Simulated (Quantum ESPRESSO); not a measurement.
# The (210) face of bcc Li (12-atom slab): surface electronic structure, part 2 of 9

Aim: the bands that angle-resolved photoemission would see on the (210) face of bcc Li (12-atom slab), and the vacuum level.

Quantum ESPRESSO 7.5; DFT, PBEsol, plane waves, ultrasoft GBRV pseudopotentials, scalar-relativistic.

So far. Step 2 (The crystal that the slab is cut from: self-consistent …): The run ends at a pressure of -0.80 GPa.

## (3) The crystal that the slab is cut from: levels for the DOS

The levels for the density of states are solved on the fixed potential, without another SCF cycle.

Contents of nscf.in:

```
&control
  calculation = 'nscf'
  prefix = 'pes'
  outdir = './tmp'
  pseudo_dir = './pp'
  verbosity = 'high'
/
&system
  ibrav = 0
  nat = 1
  ntyp = 1
  ecutwfc = 40.0
  ecutrho = 200.0
  occupations = 'smearing'
  nbnd = 14
  smearing = 'fd'
  degauss = 0.00367
/
&electrons
  conv_thr = 1e-09
  mixing_beta = 0.5
  electron_maxstep = 120
  diago_full_acc = .true.
/
ATOMIC_SPECIES
Li 6.9400 li_pbesol_v1.4.uspp.F.UPF
CELL_PARAMETERS angstrom
 -1.754650000 1.754650000 1.754650000
 1.754650000 -1.754650000 1.754650000
 1.754650000 1.754650000 -1.754650000
ATOMIC_POSITIONS crystal
Li 0.000000000 0.000000000 0.000000000
K_POINTS automatic
20 20 20 0 0 0
```

Started as:

```console
OMP_NUM_THREADS=1 mpirun -n 8 pw.x -nk 8 -in nscf.in > nscf.out
```

Log:

```text
[banner, memory and clock lines left out]
Program PWSCF v.7.5 starts

          URL

     Atomic positions and unit cell read from directory:
     ./tmp/pes.save/

     Message from routine setup:
     using ibrav=0 with symmetry is DISCOURAGED, use correct ibrav instead

     G-vector sticks info

     bravais-lattice index     =            0
     lattice parameter (alat)  =       5.7431  a.u.
     unit-cell volume          =     145.8237 (a.u.)^3
     number of atoms/cell      =            1
     number of atomic types    =            1
     number of electrons       =         3.00
     number of Kohn-Sham states=           14
     kinetic-energy cutoff     =      40.0000  Ry
     charge density cutoff     =     200.0000  Ry
     Exchange-correlation= SLA  PW   PSX  PSC
                           (   1   4  10   8   0   0   0)

     celldm(1)=   5.743148  celldm(2)=   0.000000  celldm(3)=   0.000000
     celldm(4)=   0.000000  celldm(5)=   0.000000  celldm(6)=   0.000000

     crystal axes: (cart. coord. in units of alat)
               a(1) = (  -0.577350   0.577350   0.577350 )
               a(2) = (   0.577350  -0.577350   0.577350 )
               a(3) = (   0.577350   0.577350  -0.577350 )

     reciprocal axes: (cart. coord. in units 2 pi/alat)
               b(1) = ( -0.000000  0.866025  0.866025 )
               b(2) = (  0.866025 -0.000000  0.866025 )
               b(3) = (  0.866025  0.866025  0.000000 )

     PseudoPot. # 1 for Li read from file:
     ./pp/li_pbesol_v1.4.uspp.F.UPF
     Pseudo is Ultrasoft, Zval =  3.0
     Generated by new atomic code, or converted to UPF format
     Using radial grid of  751 points,  5 beta functions with:
                l(1) =   0
                l(2) =   0
                l(3) =   0
                l(4) =   1
                l(5) =   1
     Q(r) pseudized with 10 coefficients,  rinner =    1.150   1.150   1.150

     atomic species   valence    mass     pseudopotential
     Li                3.00     6.94000     Li( 1.00)

     48 Sym. Ops., with inversion, found

                                    s                        frac. trans.

      isym =  1     identity

 cryst.   s( 1) = (     1          0          0      )
                  (     0          1          0      )
                  (     0          0          1      )

 cart.    s( 1) = (  1.0000000  0.0000000  0.0000000 )
                  (  0.0000000  1.0000000 -0.0000000 )
                  ( -0.0000000 -0.0000000  1.0000000 )

      isym =  2     180 deg rotation - cart. axis [0,0,1]

 cryst.   s( 2) = (     0          1          0      )
                  (     1          0          0      )
                  (    -1         -1         -1      )

 cart.    s( 2) = ( -1.0000000 -0.0000000  0.0000000 )
                  ( -0.0000000 -1.0000000 -0.0000000 )
                  (  0.0000000  0.0000000  1.0000000 )

      isym =  3     180 deg rotation - cart. axis [0,1,0]

 cryst.   s( 3) = (     0          0          1      )
                  (    -1         -1         -1      )
                  (     1          0          0      )

 cart.    s( 3) = ( -1.0000000  0.0000000 -0.0000000 )
                  ( -0.0000000  1.0000000  0.0000000 )
                  (  0.0000000 -0.0000000 -1.0000000 )

      isym =  4     180 deg rotation - cart. axis [1,0,0]

 cryst.   s( 4) = (    -1         -1         -1      )
                  (     0          0          1      )
                  (     0          1          0      )

 cart.    s( 4) = (  1.0000000 -0.0000000 -0.0000000 )
                  (  0.0000000 -1.0000000  0.0000000 )
                  ( -0.0000000  0.0000000 -1.0000000 )

      isym =  5     180 deg rotation - cart. axis [1,1,0]

 cryst.   s( 5) = (    -1          0          0      )
[...]
cart.    s( 5) = (  0.0000000  1.0000000 -0.0000000 )
[...]
isym =  6     180 deg rotation - cart. axis [1,-1,0]

 cryst.   s( 6) = (     0         -1          0      )
[...]
cart.    s( 6) = ( -0.0000000 -1.0000000 -0.0000000 )
[...]
isym =  7      90 deg rotation - cart. axis [0,0,-1]

 cryst.   s( 7) = (     1          1          1      )
[...]
cart.    s( 7) = ( -0.0000000  1.0000000  0.0000000 )
[...]
isym =  8      90 deg rotation - cart. axis [0,0,1]

 cryst.   s( 8) = (     0          0         -1      )
[...]
cart.    s( 8) = (  0.0000000 -1.0000000  0.0000000 )
[...]
isym =  9     180 deg rotation - cart. axis [1,0,1]

 cryst.   s( 9) = (    -1          0          0      )
[...]
cart.    s( 9) = (  0.0000000 -0.0000000  1.0000000 )
[...]
isym = 10     180 deg rotation - cart. axis [-1,0,1]

 cryst.   s(10) = (     0          0         -1      )
[...]
cart.    s(10) = (  0.0000000 -0.0000000 -1.0000000 )
[...]
isym = 11      90 deg rotation - cart. axis [0,1,0]

 cryst.   s(11) = (     1          1          1      )
[...]
cart.    s(11) = ( -0.0000000  0.0000000  1.0000000 )
[...]
isym = 12      90 deg rotation - cart. axis [0,-1,0]

 cryst.   s(12) = (     0         -1          0      )
[...]
cart.    s(12) = (  0.0000000  0.0000000 -1.0000000 )
[...]
isym = 13     180 deg rotation - cart. axis [0,1,1]

 cryst.   s(13) = (     1          1          1      )
[...]
cart.    s(13) = ( -1.0000000  0.0000000  0.0000000 )
[...]
isym = 14     180 deg rotation - cart. axis [0,1,-1]

 cryst.   s(14) = (    -1          0          0      )
[...]
cart.    s(14) = ( -1.0000000  0.0000000 -0.0000000 )
[...]
isym = 15      90 deg rotation - cart. axis [-1,0,0]

 cryst.   s(15) = (     0         -1          0      )
[...]
cart.    s(15) = (  1.0000000 -0.0000000  0.0000000 )
[...]
isym = 16      90 deg rotation - cart. axis [1,0,0]

 cryst.   s(16) = (     0          0         -1      )
[...]
cart.    s(16) = (  1.0000000  0.0000000 -0.0000000 )
[...]
isym = 17     120 deg rotation - cart. axis [-1,-1,-1]

 cryst.   s(17) = (     0          0          1      )
[...]
cart.    s(17) = ( -0.0000000  1.0000000  0.0000000 )
[...]
isym = 18     120 deg rotation - cart. axis [-1,1,1]

 cryst.   s(18) = (     1          0          0      )
[...]
occupation numbers
     1.0000   1.0000   0.0000   0.0000   0.0000   0.0000   0.0000   0.0000
     0.0000   0.0000   0.0000   0.0000   0.0000   0.0000

          k = 0.2165 0.2165 0.0000 (   623 PWs)   bands (ev):

   -45.3119  -1.5770   9.0754  12.0777  13.2654  15.3517  16.7661  19.6418
    22.5497  24.9919  27.1846  27.6308  27.9726  31.8743

     occupation numbers
     1.0000   1.0000   0.0000   0.0000   0.0000   0.0000   0.0000   0.0000
     0.0000   0.0000   0.0000   0.0000   0.0000   0.0000

          k = 0.2598 0.2598 0.0000 (   622 PWs)   bands (ev):

   -45.3095  -1.0744   7.6219  11.5892  12.8780  14.8069  16.7985  20.1438
    23.4853  26.7759  27.3300  28.9446  29.5178  30.2487

     occupation numbers
     1.0000   1.0000   0.0000   0.0000   0.0000   0.0000   0.0000   0.0000
     0.0000   0.0000   0.0000   0.0000   0.0000   0.0000

          k = 0.3031 0.3031 0.0000 (   626 PWs)   bands (ev):

   -45.3073  -0.4940   6.2856  11.2024  12.5565  14.3826  16.8868  20.7722
    24.2860  26.9528  28.5780  28.6839  31.0361  31.5282

     occupation numbers
     1.0000   1.0000   0.0000   0.0000   0.0000   0.0000   0.0000   0.0000
     0.0000   0.0000   0.0000   0.0000   0.0000   0.0000

          k = 0.3464 0.3464 0.0000 (   622 PWs)   bands (ev):

[...]
occupation numbers
[...]
k = 0.3897 0.3897 0.0000 (   622 PWs)   bands (ev):

[...]
occupation numbers
[...]
k =-0.4330-0.4330 0.0000 (   630 PWs)   bands (ev):

[...]
occupation numbers
[...]
k = 0.0866 0.0433 0.0433 (   621 PWs)   bands (ev):

[...]
occupation numbers
[...]
k = 0.1299 0.0866 0.0433 (   628 PWs)   bands (ev):

[...]
occupation numbers
[...]
k = 0.1732 0.1299 0.0433 (   625 PWs)   bands (ev):

[...]
occupation numbers
[...]
k = 0.2165 0.1732 0.0433 (   624 PWs)   bands (ev):

[...]
occupation numbers
[...]
k = 0.2598 0.2165 0.0433 (   624 PWs)   bands (ev):

[...]
occupation numbers
[...]
k = 0.3031 0.2598 0.0433 (   622 PWs)   bands (ev):

[...]
k =-0.0000-0.0000 0.0866 (   623 PWs)   bands (ev):

[...]
k = 0.0000-0.0433 0.1299 (   629 PWs)   bands (ev):

[...]
k =-0.0000-0.0866 0.1732 (   627 PWs)   bands (ev):

[...]
k = 0.0433-0.0433 0.1732 (   631 PWs)   bands (ev):

[...]
k = 0.0000-0.1299 0.2165 (   625 PWs)   bands (ev):

[...]
k = 0.0433-0.0866 0.2165 (   625 PWs)   bands (ev):

[...]
k = 0.0000-0.1732 0.2598 (   625 PWs)   bands (ev):

[...]
k = 0.0433-0.1299 0.2598 (   623 PWs)   bands (ev):

[...]
k = 0.0866-0.0866 0.2598 (   626 PWs)   bands (ev):

[...]
k =-0.0000-0.2165 0.3031 (   620 PWs)   bands (ev):

[...]
k = 0.0433-0.1732 0.3031 (   620 PWs)   bands (ev):

[...]
k = 0.0866-0.1299 0.3031 (   620 PWs)   bands (ev):

[...]
k = 0.0000-0.2598 0.3464 (   625 PWs)   bands (ev):

[...]
k = 0.0433-0.2165 0.3464 (   626 PWs)   bands (ev):

[...]
k = 0.0866-0.1732 0.3464 (   622 PWs)   bands (ev):

[...]
k = 0.1299-0.1299 0.3464 (   622 PWs)   bands (ev):

[...]
k = 0.0000-0.3031 0.3897 (   628 PWs)   bands (ev):

[...]
k = 0.0433-0.2598 0.3897 (   628 PWs)   bands (ev):

[...]
k = 0.0866-0.2165 0.3897 (   623 PWs)   bands (ev):

[...]
k =-0.8660-0.3897-0.3897 (   624 PWs)   bands (ev):

[...]
k =-0.8227-0.3464-0.3897 (   621 PWs)   bands (ev):

[...]
k =-0.7794-0.3031-0.3897 (   621 PWs)   bands (ev):

[...]
k =-0.7361-0.2598-0.3897 (   620 PWs)   bands (ev):

[...]
k =-0.6928-0.2165-0.3897 (   620 PWs)   bands (ev):

[...]
k =-0.7794-0.3464-0.3464 (   620 PWs)   bands (ev):

[...]
k =-0.7361-0.3031-0.3464 (   618 PWs)   bands (ev):

[...]
k =-0.6928-0.2598-0.3464 (   617 PWs)   bands (ev):

[...]
k =-0.6495-0.2165-0.3464 (   617 PWs)   bands (ev):

[...]
k =-0.6928-0.3031-0.3031 (   615 PWs)   bands (ev):

[...]
k =-0.6495-0.2598-0.3031 (   617 PWs)   bands (ev):

[...]
k =-0.6062-0.2598-0.2598 (   616 PWs)   bands (ev):

[...]
k = 0.4330 0.3897 0.2165 (   620 PWs)   bands (ev):

[...]
k =-0.0000-0.0433 0.2165 (   623 PWs)   bands (ev):

[...]
k = 0.3464 0.2598 0.2598 (   623 PWs)   bands (ev):

[...]
k = 0.3897 0.3031 0.2598 (   620 PWs)   bands (ev):

[...]
k = 0.4330 0.3464 0.2598 (   626 PWs)   bands (ev):

[...]
k = 0.4763 0.3897 0.2598 (   620 PWs)   bands (ev):

[...]
k = 0.4330 0.3031 0.3031 (   623 PWs)   bands (ev):

[...]
k = 0.4763 0.3464 0.3031 (   622 PWs)   bands (ev):

[...]
k = 0.5196 0.3464 0.3464 (   625 PWs)   bands (ev):

[...]
k =-0.0000-0.1732 0.3464 (   616 PWs)   bands (ev):

[...]
k = 0.0000-0.2598 0.4330 (   626 PWs)   bands (ev):

[...]
k = 0.0433-0.2165 0.4330 (   622 PWs)   bands (ev):

[...]
occupation numbers
[...]
k = 0.0866-0.1732 0.4330 (   624 PWs)   bands (ev):

[...]
occupation numbers
[...]
k = 0.1299-0.1299 0.4330 (   621 PWs)   bands (ev):

[...]
occupation numbers
[...]
k = 0.0000-0.3031 0.4763 (   622 PWs)   bands (ev):

[...]
occupation numbers
[...]
k = 0.0433-0.2598 0.4763 (   624 PWs)   bands (ev):

   -45.3033   0.8098   4.7792   9.1651  12.1886  15.5795  16.6169  20.0215
    22.2176  28.7079  30.2740  30.8362  34.1185  35.2335

     occupation numbers
     1.0000   0.2522   0.0000   0.0000   0.0000   0.0000   0.0000   0.0000
     0.0000   0.0000   0.0000   0.0000   0.0000   0.0000

          k = 0.0866-0.2165 0.4763 (   621 PWs)   bands (ev):

   -45.3032   0.7026   5.3461   8.4514  12.4321  15.0666  17.3752  19.9313
    22.1571  27.4140  30.5196  31.1145  33.9250  35.6374

     occupation numbers
     1.0000   0.7428   0.0000   0.0000   0.0000   0.0000   0.0000   0.0000
     0.0000   0.0000   0.0000   0.0000   0.0000   0.0000

          k = 0.1299-0.1732 0.4763 (   623 PWs)   bands (ev):

   -45.3031   0.6455   5.8345   7.8546  12.6847  14.6782  17.6634  20.2972
    22.0960  26.3896  30.6737  31.5453  33.1151  37.0540

     occupation numbers
     1.0000   0.9006   0.0000   0.0000   0.0000   0.0000   0.0000   0.0000
     0.0000   0.0000   0.0000   0.0000   0.0000   0.0000

          k =-0.8660-0.3464-0.3464 (   624 PWs)   bands (ev):

   -45.3030   1.2477   3.8856   9.6192  12.0703  15.3931  16.4873  20.6759
    22.1468  29.5189  29.7635  32.4484  33.3652  34.9080

     occupation numbers
     1.0000   0.0001   0.0000   0.0000   0.0000   0.0000   0.0000   0.0000
     0.0000   0.0000   0.0000   0.0000   0.0000   0.0000

          k =-0.8227-0.3031-0.3
```

Run time: 2.9 s. Hardware: 8 MPI ranks of Arm Neoverse V2, shared host; 22 s of CPU time.

Numbers from this step:

```
Fermi energy : 0.7555 eV
```

(Continued in part 3 of 9.)

[Logs are printed without paths, hosts, clocks, repeated set-up lines and the standing remarks that a program may print on its own settings, such as how far it seeks lower states.]

[Hosts, paths, dates, database ids (printed as entryN), source tags and the programs' standing remarks are cut or masked in the printed files.]

[Maps of the electrostatic potential energy from the unnamed code leave out the sawtooth potential of an applied field or a dipole correction, so their vacuum need not be flat; work functions include it.]
